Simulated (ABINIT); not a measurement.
# Quasiparticle gap of RbHO (P2_1/m) in ABINIT

How does a plane-wave GW calculation on RbHO (P2_1/m) run from the first input to the gap?

Method: LDA and many-body steps on it, plane waves, in ABINIT 10.8.3.

This is a report of a sequence of runs, with most program output left out.

**1. The starting structure**

It takes space group P2_1/m (No. 11, monoclinic). Conventional cell: a = 4.172 Å, b = 4.156 Å, c = 5.952 Å, α = 90.00°, β = 104.16°, γ = 90.00°. Rb has 4 H at 2.78 to 3.17 Å and 6 O at 2.78 to 3.31 Å nearest. Nearest to H lie 3 O at 0.97 to 2.76 Å and 2 H at 2.26 Å and 4 Rb at 2.78 to 3.17 Å. O has 3 H at 0.97 to 2.76 Å and 6 Rb at 2.78 to 3.31 Å nearest. Farther neighbours and most contacts between anions are not listed.

The cell and positions are those that the Materials Project relaxed with its own functionals (PBE, PBE+U or r2SCAN), kept fixed.

**2. Ground state**

This step: ABINIT 10.8.3; DFT, LDA, plane waves, norm-conserving pseudopotentials.

The ground-state density comes first.

The input, run.abi:

```
acell 3*1.0 Angstrom
rprim 
  4.172359117500 0.000000000000 0.000000000000
  0.000000000000 4.156202050000 0.000000000000
  -1.455681873500 0.000000000000 5.771725941300
ntypat 3
znucl 37 1 8
natom 6
typat 1 1 2 2 3 3
xred 
  0.173336760000 0.250000000000 0.288281310000
  0.826663240000 0.750000000000 0.711718690000
  0.477848900000 0.250000000000 0.922349690000
  0.522151100000 0.750000000000 0.077650310000
  0.329041530000 0.250000000000 0.769892590000
  0.670958470000 0.750000000000 0.230107410000
pp_dirpath "pseudos"
pseudos "Rb.upf, H.upf, O.upf"
ecut 36
ngkpt 6 6 4
nshiftk 1
shiftk 0 0 0
kptopt 1
chksymbreak 0
nband 23
occopt 1
tolvrs 1e-10
nstep 60
prtwf 0
optforces 0
optstress 0
indata_prefix "in"
outdata_prefix "out"
tmpdata_prefix "tmp"
```

Launch:

```bash
$ OMP_NUM_THREADS=1 mpirun -n 4 abinit run.abi > log
```

Run time: 1.8 min. Hardware: 4 MPI ranks of Arm Neoverse V1, shared host; peak memory 0.48 GiB.

Numbers from this step:

| Item | Value |
| --- | --- |
| total energy | -2408.4418 eV |
| gap | 3.002 eV |
| k of the valence top | 0, 0, 0.5 |
| k of the conduction bottom | 0, 0, 0 |
| least direct gap | 3.062 eV |

The gap is indirect, with the least direct gap 0.06 eV higher.

**3. Bands along the symmetry lines**

The cheap functional maps the bands first; the places of the edges decide which points the dearer methods must see.

The input, run.abi:

```
acell 3*1.0 Angstrom
rprim 
  4.172359117500 0.000000000000 0.000000000000
  0.000000000000 4.156202050000 0.000000000000
  -1.455681873500 0.000000000000 5.771725941300
ntypat 3
znucl 37 1 8
natom 6
typat 1 1 2 2 3 3
xred 
  0.173336760000 0.250000000000 0.288281310000
  0.826663240000 0.750000000000 0.711718690000
  0.477848900000 0.250000000000 0.922349690000
  0.522151100000 0.750000000000 0.077650310000
  0.329041530000 0.250000000000 0.769892590000
  0.670958470000 0.750000000000 0.230107410000
pp_dirpath "pseudos"
pseudos "Rb.upf, H.upf, O.upf"
ecut 36
iscf -2
irdden 1
kptopt 0
nkpt 81
kpt 
  0.00000000 0.00000000 0.00000000
  0.00000000 0.06250000 0.00000000
  0.00000000 0.12500000 0.00000000
  0.00000000 0.18750000 0.00000000
  0.00000000 0.25000000 0.00000000
  0.00000000 0.31250000 0.00000000
  0.00000000 0.37500000 0.00000000
  0.00000000 0.43750000 0.00000000
  0.00000000 0.50000000 0.00000000
  0.00000000 0.50000000 0.06250000
  0.00000000 0.50000000 0.12500000
  0.00000000 0.50000000 0.18750000
  0.00000000 0.50000000 0.25000000
  0.00000000 0.50000000 0.31250000
  0.00000000 0.50000000 0.37500000
  0.00000000 0.50000000 0.43750000
  0.00000000 0.50000000 0.50000000
  0.00000000 0.43750000 0.50000000
  0.00000000 0.37500000 0.50000000
  0.00000000 0.31250000 0.50000000
  0.00000000 0.25000000 0.50000000
  0.00000000 0.18750000 0.50000000
  0.00000000 0.12500000 0.50000000
  0.00000000 0.06250000 0.50000000
  0.00000000 0.00000000 0.50000000
  0.00000000 0.00000000 0.43750000
  0.00000000 0.00000000 0.37500000
  0.00000000 0.00000000 0.31250000
  0.00000000 0.00000000 0.25000000
  0.00000000 0.00000000 0.18750000
  0.00000000 0.00000000 0.12500000
  0.00000000 0.00000000 0.06250000
  0.00000000 0.00000000 0.00000000
  -0.06250000 0.00000000 0.06250000
  -0.12500000 0.00000000 0.12500000
  -0.18750000 0.00000000 0.18750000
  -0.25000000 0.00000000 0.25000000
  -0.31250000 0.00000000 0.31250000
  -0.37500000 0.00000000 0.37500000
  -0.43750000 0.00000000 0.43750000
  -0.50000000 0.00000000 0.50000000
  -0.50000000 0.06250000 0.50000000
  -0.50000000 0.12500000 0.50000000
  -0.50000000 0.18750000 0.50000000
  -0.50000000 0.25000000 0.50000000
  -0.50000000 0.31250000 0.50000000
  -0.50000000 0.37500000 0.50000000
  -0.50000000 0.43750000 0.50000000
  -0.50000000 0.50000000 0.50000000
  -0.43750000 0.50000000 0.43750000
  -0.37500000 0.50000000 0.37500000
  -0.31250000 0.50000000 0.31250000
  -0.25000000 0.50000000 0.25000000
  -0.18750000 0.50000000 0.18750000
  -0.12500000 0.50000000 0.12500000
  -0.06250000 0.50000000 0.06250000
  0.00000000 0.50000000 0.00000000
  -0.06250000 0.50000000 0.00000000
  -0.12500000 0.50000000 0.00000000
  -0.18750000 0.50000000 0.00000000
  -0.25000000 0.50000000 0.00000000
  -0.31250000 0.50000000 0.00000000
  -0.37500000 0.50000000 0.00000000
  -0.43750000 0.50000000 0.00000000
  -0.50000000 0.50000000 0.00000000
  -0.50000000 0.43750000 0.00000000
  -0.50000000 0.37500000 0.00000000
  -0.50000000 0.31250000 0.00000000
  -0.50000000 0.25000000 0.00000000
  -0.50000000 0.18750000 0.00000000
  -0.50000000 0.12500000 0.00000000
  -0.50000000 0.06250000 0.00000000
  -0.50000000 0.00000000 0.00000000
  -0.43750000 0.00000000 0.00000000
  -0.37500000 0.00000000 0.00000000
  -0.31250000 0.00000000 0.00000000
  -0.25000000 0.00000000 0.00000000
  -0.18750000 0.00000000 0.00000000
  -0.12500000 0.00000000 0.00000000
  -0.06250000 0.00000000 0.00000000
  0.00000000 0.00000000 0.00000000
istwfk *1
nband 23
nbdbuf 2
tolwfr 1e-08
nstep 40
prtwf 0
prtvol 0
indata_prefix "in"
outdata_prefix "out"
tmpdata_prefix "tmp"
```

Run time: 66 s. Hardware: 4 MPI ranks; peak memory 0.48 GiB; 4.4 min of CPU time.

Numbers from this step:

| Quantity | Value |
| --- | --- |
| gap | 3.002 eV |
| k of the valence top | 0, 0, 0.5 |
| k of the conduction bottom | 0, 0, 0 |
| least direct gap | 3.062 eV |

The gap is 3.002 eV, as in the run before at this level.

Electronic bands along the path, in eV, zero at the top of the highest filled band:

| point | band 13 | band 14 | band 15 | band 16 | band 17 | band 18 | band 19 | band 20 |
| --- | --- | --- | --- | --- | --- | --- | --- | --- |
| Γ | -0.38 | -0.34 | -0.15 | -0.06 | 3.00 | 5.06 | 6.92 | 7.40 |
| halfway | -0.65 | -0.57 | -0.45 | -0.32 | 4.08 | 5.78 | 6.40 | 7.10 |
| Z | -0.91 | -0.91 | -0.53 | -0.53 | 5.67 | 5.67 | 6.45 | 6.45 |
| halfway | -0.92 | -0.92 | -0.55 | -0.55 | 5.83 | 5.83 | 6.74 | 6.74 |
| D | -0.92 | -0.92 | -0.58 | -0.58 | 5.97 | 5.97 | 7.10 | 7.10 |
| halfway | -0.76 | -0.50 | -0.43 | -0.42 | 5.24 | 6.01 | 6.20 | 6.58 |
| B | -0.48 | -0.34 | -0.31 | 0.00 | 4.62 | 5.23 | 5.36 | 6.30 |
| halfway | -0.43 | -0.37 | -0.21 | -0.03 | 3.60 | 5.20 | 6.28 | 6.67 |
| Γ | -0.38 | -0.34 | -0.15 | -0.06 | 3.00 | 5.06 | 6.92 | 7.40 |
| halfway | -0.83 | -0.59 | -0.46 | -0.22 | 4.26 | 5.82 | 6.58 | 6.99 |
| A | -1.15 | -0.80 | -0.76 | -0.37 | 5.63 | 5.88 | 6.50 | 7.20 |
| halfway | -0.85 | -0.60 | -0.55 | -0.29 | 5.77 | 6.15 | 6.44 | 6.74 |
| E | -0.46 | -0.46 | -0.31 | -0.31 | 6.19 | 6.19 | 6.25 | 6.25 |
| halfway | -0.61 | -0.61 | -0.48 | -0.48 | 5.69 | 5.69 | 6.75 | 6.75 |
| Z | -0.91 | -0.91 | -0.53 | -0.53 | 5.67 | 5.67 | 6.45 | 6.45 |
| halfway | -0.63 | -0.63 | -0.40 | -0.40 | 5.53 | 5.53 | 6.53 | 6.53 |
| C2 | -0.39 | -0.39 | -0.24 | -0.24 | 5.21 | 5.21 | 6.87 | 6.87 |
| halfway | -0.63 | -0.57 | -0.54 | -0.24 | 5.35 | 5.85 | 6.53 | 6.54 |
| Y2 | -0.81 | -0.80 | -0.78 | -0.35 | 5.53 | 6.05 | 6.57 | 6.66 |
| halfway | -0.64 | -0.58 | -0.47 | -0.21 | 4.09 | 5.93 | 6.67 | 7.23 |
| Γ | -0.38 | -0.34 | -0.15 | -0.06 | 3.00 | 5.06 | 6.92 | 7.40 |

**4. Empty states on the mesh, 2×2×2 mesh, 90 bands**

The sums over transitions need many empty states on a uniform mesh; this step solves for them.

The input, run.abi:

```
acell 3*1.0 Angstrom
rprim 
  4.172359117500 0.000000000000 0.000000000000
  0.000000000000 4.156202050000 0.000000000000
  -1.455681873500 0.000000000000 5.771725941300
ntypat 3
znucl 37 1 8
natom 6
typat 1 1 2 2 3 3
xred 
  0.173336760000 0.250000000000 0.288281310000
  0.826663240000 0.750000000000 0.711718690000
  0.477848900000 0.250000000000 0.922349690000
  0.522151100000 0.750000000000 0.077650310000
  0.329041530000 0.250000000000 0.769892590000
  0.670958470000 0.750000000000 0.230107410000
pp_dirpath "pseudos"
pseudos "Rb.upf, H.upf, O.upf"
ecut 36
ngkpt 2 2 2
nshiftk 1
shiftk 0 0 0
kptopt 1
chksymbreak 0
iscf -2
irdden 1
istwfk *1
nband 90
nbdbuf 8
tolwfr 1e-09
nstep 60
prtvol 0
indata_prefix "in"
outdata_prefix "out"
tmpdata_prefix "tmp"
```

The job ended after 41 s (4 MPI ranks; peak memory 0.38 GiB; 2.7 min of CPU time).

This step gave:

```yaml
gap: 3.002 eV
k_of_the_valence_top: 0, 0, 0.5
k_of_the_conduction_bottom: 0, 0, 0
least_direct_gap: 3.062 eV
k_points_computed: 8
lowest_point_of_the_top_converged_band_above_the_valence_top: 39.35 eV
```

On this mesh the gap is 3.002 eV.

**5. Screening, 2×2×2 mesh, 82 bands, screening to 106.1 eV**

The RPA dielectric matrix is built and inverted for each q.

This step: RPA screening on LDA, plane waves, norm-conserving pseudopotentials.

Edit run.abi of step 4 so:

```diff
@@ -24,10 +24,11 @@
 chksymbreak 0
-iscf -2
-irdden 1
 istwfk *1
-nband 90
-nbdbuf 8
-tolwfr 1e-09
-nstep 60
-prtvol 0
+occopt 1
+irdwfk 1
+optdriver 3
+nband 82
+ecuteps 3.9
+inclvkb 2
+awtr 1
+symchi 1
 indata_prefix "in"
```

It took 22 s on 4 MPI ranks; peak memory 1 GiB.

Numbers from this step:

| Property | Result |
| --- | --- |
| ε∞ with local fields, on this mesh, along the program's q direction | 2.534 |
| the same without local fields | 2.867 |
| plasma frequency | 21.00 eV |
| plane waves in the screening matrix | 255 |

Local fields lower ε∞ by 12 %. On a Γ-centred mesh this coarse the value itself is usually too large, while a short band sum pulls it down.

**6. Self-energy, 2×2×2 mesh, 82 bands, screening to 106.1 eV**

The self-energy is evaluated for the states that the input lists, and the levels follow from it, in one-shot runs by the linearised quasiparticle equation.

This step: G0W0 on LDA, plane waves, norm-conserving pseudopotentials.

Edit run.abi of step 5 so:

```diff
@@ -27,8 +27,17 @@
 irdwfk 1
-optdriver 3
+optdriver 4
 nband 82
+gwcalctyp 0
+ecutsigx 36
+symsigma 1
+nkptgw 2
+kptgw 
+  0.0000000000 0.0000000000 0.5000000000
+  0.0000000000 0.0000000000 0.0000000000
+bdgw 
+  15 18
+  15 18
 ecuteps 3.9
-inclvkb 2
-awtr 1
-symchi 1
+irdscr 1
+ppmodel 1
 indata_prefix "in"
```

Run time: 7.9 s. Hardware: 4 MPI ranks; peak memory 0.83 GiB.

Numbers from this step:

| Property | Result |
| --- | --- |
| G0W0 gap on the points computed | 5.492 eV |
| starting gap on the mesh | 3.002 eV |
| k of the valence top | 0, 0, 0.5 |
| k of the conduction bottom | 0, 0, 0 |
| Z at the valence top | 0.791 |
| Z at the conduction bottom | 0.871 |
| least direct G0W0 gap on the computed points | 5.561 eV |

The gap on the mesh goes from 3.00 eV to 5.49 eV, a correction of +2.49 eV.

Limits: finite bands, cutoff and mesh; no spin-orbit coupling; coarse k mesh. v1 is the top filled band, c1 the lowest empty one. The levels before and after the correction (eV, zero at the valence-band top of each column):

|  | conduction bottom | valence top |
| --- | --- | --- |
| Kohn-Sham | 3.00 | 0.00 |
| G0W0 | 5.49 | 0.00 |

|  | level | energy (eV) |
| --- | --- | --- |
| Kohn-Sham | (0 0 0.5) v2 | -0.315 |
| Kohn-Sham | (0 0 0.5) v1 | 0.000 |
| Kohn-Sham | (0 0 0.5) c1 | 4.617 |
| Kohn-Sham | (0 0 0.5) c2 | 5.231 |
| Kohn-Sham | Γ v2 | -0.150 |
| Kohn-Sham | Γ v1 | -0.060 |
| Kohn-Sham | Γ c1 | 3.002 |
| Kohn-Sham | Γ c2 | 5.060 |
| G0W0 | (0 0 0.5) v2 | -0.386 |
| G0W0 | (0 0 0.5) v1 | 0.000 |
| G0W0 | (0 0 0.5) c1 | 7.333 |
| G0W0 | (0 0 0.5) c2 | 7.791 |
| G0W0 | Γ v2 | -0.200 |
| G0W0 | Γ v1 | -0.069 |
| G0W0 | Γ c1 | 5.492 |
| G0W0 | Γ c2 | 7.700 |

**7. Where the time went**

Times are wall times on 4 MPI ranks of Arm Neoverse V1, shared host, good to a factor of about two.

| step | time | share | memory (GiB) |
| --- | --- | --- | --- |
| ground state | 1.8 min | 45 % | 0.48 |
| bands along the symmetry lines | 66 s | 27 % | 0.48 |
| empty states on the mesh | 41 s | 16 % | 0.38 |
| screening | 22 s | 9 % | 1.0 |
| self-energy | 7.9 s | 3 % | 0.83 |

**8. What came out**

```yaml
lda_gap: 3.00 eV, indirect
g0w0_gap_on_the_mesh: 5.49 eV
gw_settings: 2×2×2 mesh, 82 bands, screening to 106.1 eV, Godby-Needs plasmon pole
known_limits: not at the basis limit; no spin-orbit coupling; coarse k mesh
```

What this shows: G0W0 moves the gap on the mesh from 3.00 eV to 5.49 eV (+2.49 eV), with Z of 0.79 and 0.87 at the edges. Local fields lower the RPA ε∞ on this mesh from 2.87 to 2.53; a Γ-centred mesh this coarse tends to raise both, most where the direct gap is narrow, while a short band sum lowers them. Only 2 of the mesh's irreducible points were corrected, so a valley elsewhere could overtake. The dearest step here is «ground state». Bands and cutoff are finite, so the gap is not at the basis limit. The miss can reach some tenths of an eV and take either sign; the mesh is an error of its own. In the G0W0 run levels were corrected at 2 k points alone, so a gap called «on the mesh» is the least over those, and an edge elsewhere would be missed. The 2×2×2 mesh is coarse for this cell, which bears on the long-range parts of exchange and screening. The many-body steps are scalar-relativistic: spin-orbit coupling is not in them.

[Paths, hosts, dates, memory and timing lines, banners, echoed tables and standing remarks are left out of the program output.]

[Logs are printed without paths, hosts, clocks, repeated set-up lines and the standing remarks that a program may print on its own settings, such as how far it seeks lower states.]

[Runs of the session that timed out or met a known fault of the program may be left out.]

[Hosts, paths, dates, database ids (printed as entryN), source tags and the programs' standing remarks are cut or masked in the printed files.]

[G0W0 gaps are taken among the corrected bands and points alone; a level outside them can change the order at an edge.]

[Where the unnamed code stands beside ABINIT at settings called matched, ABINIT's density can come from a denser mesh and the files from another edition; pairs whose starting gaps differed by over 0.03 eV were left out, so agreement reads better than it is.]
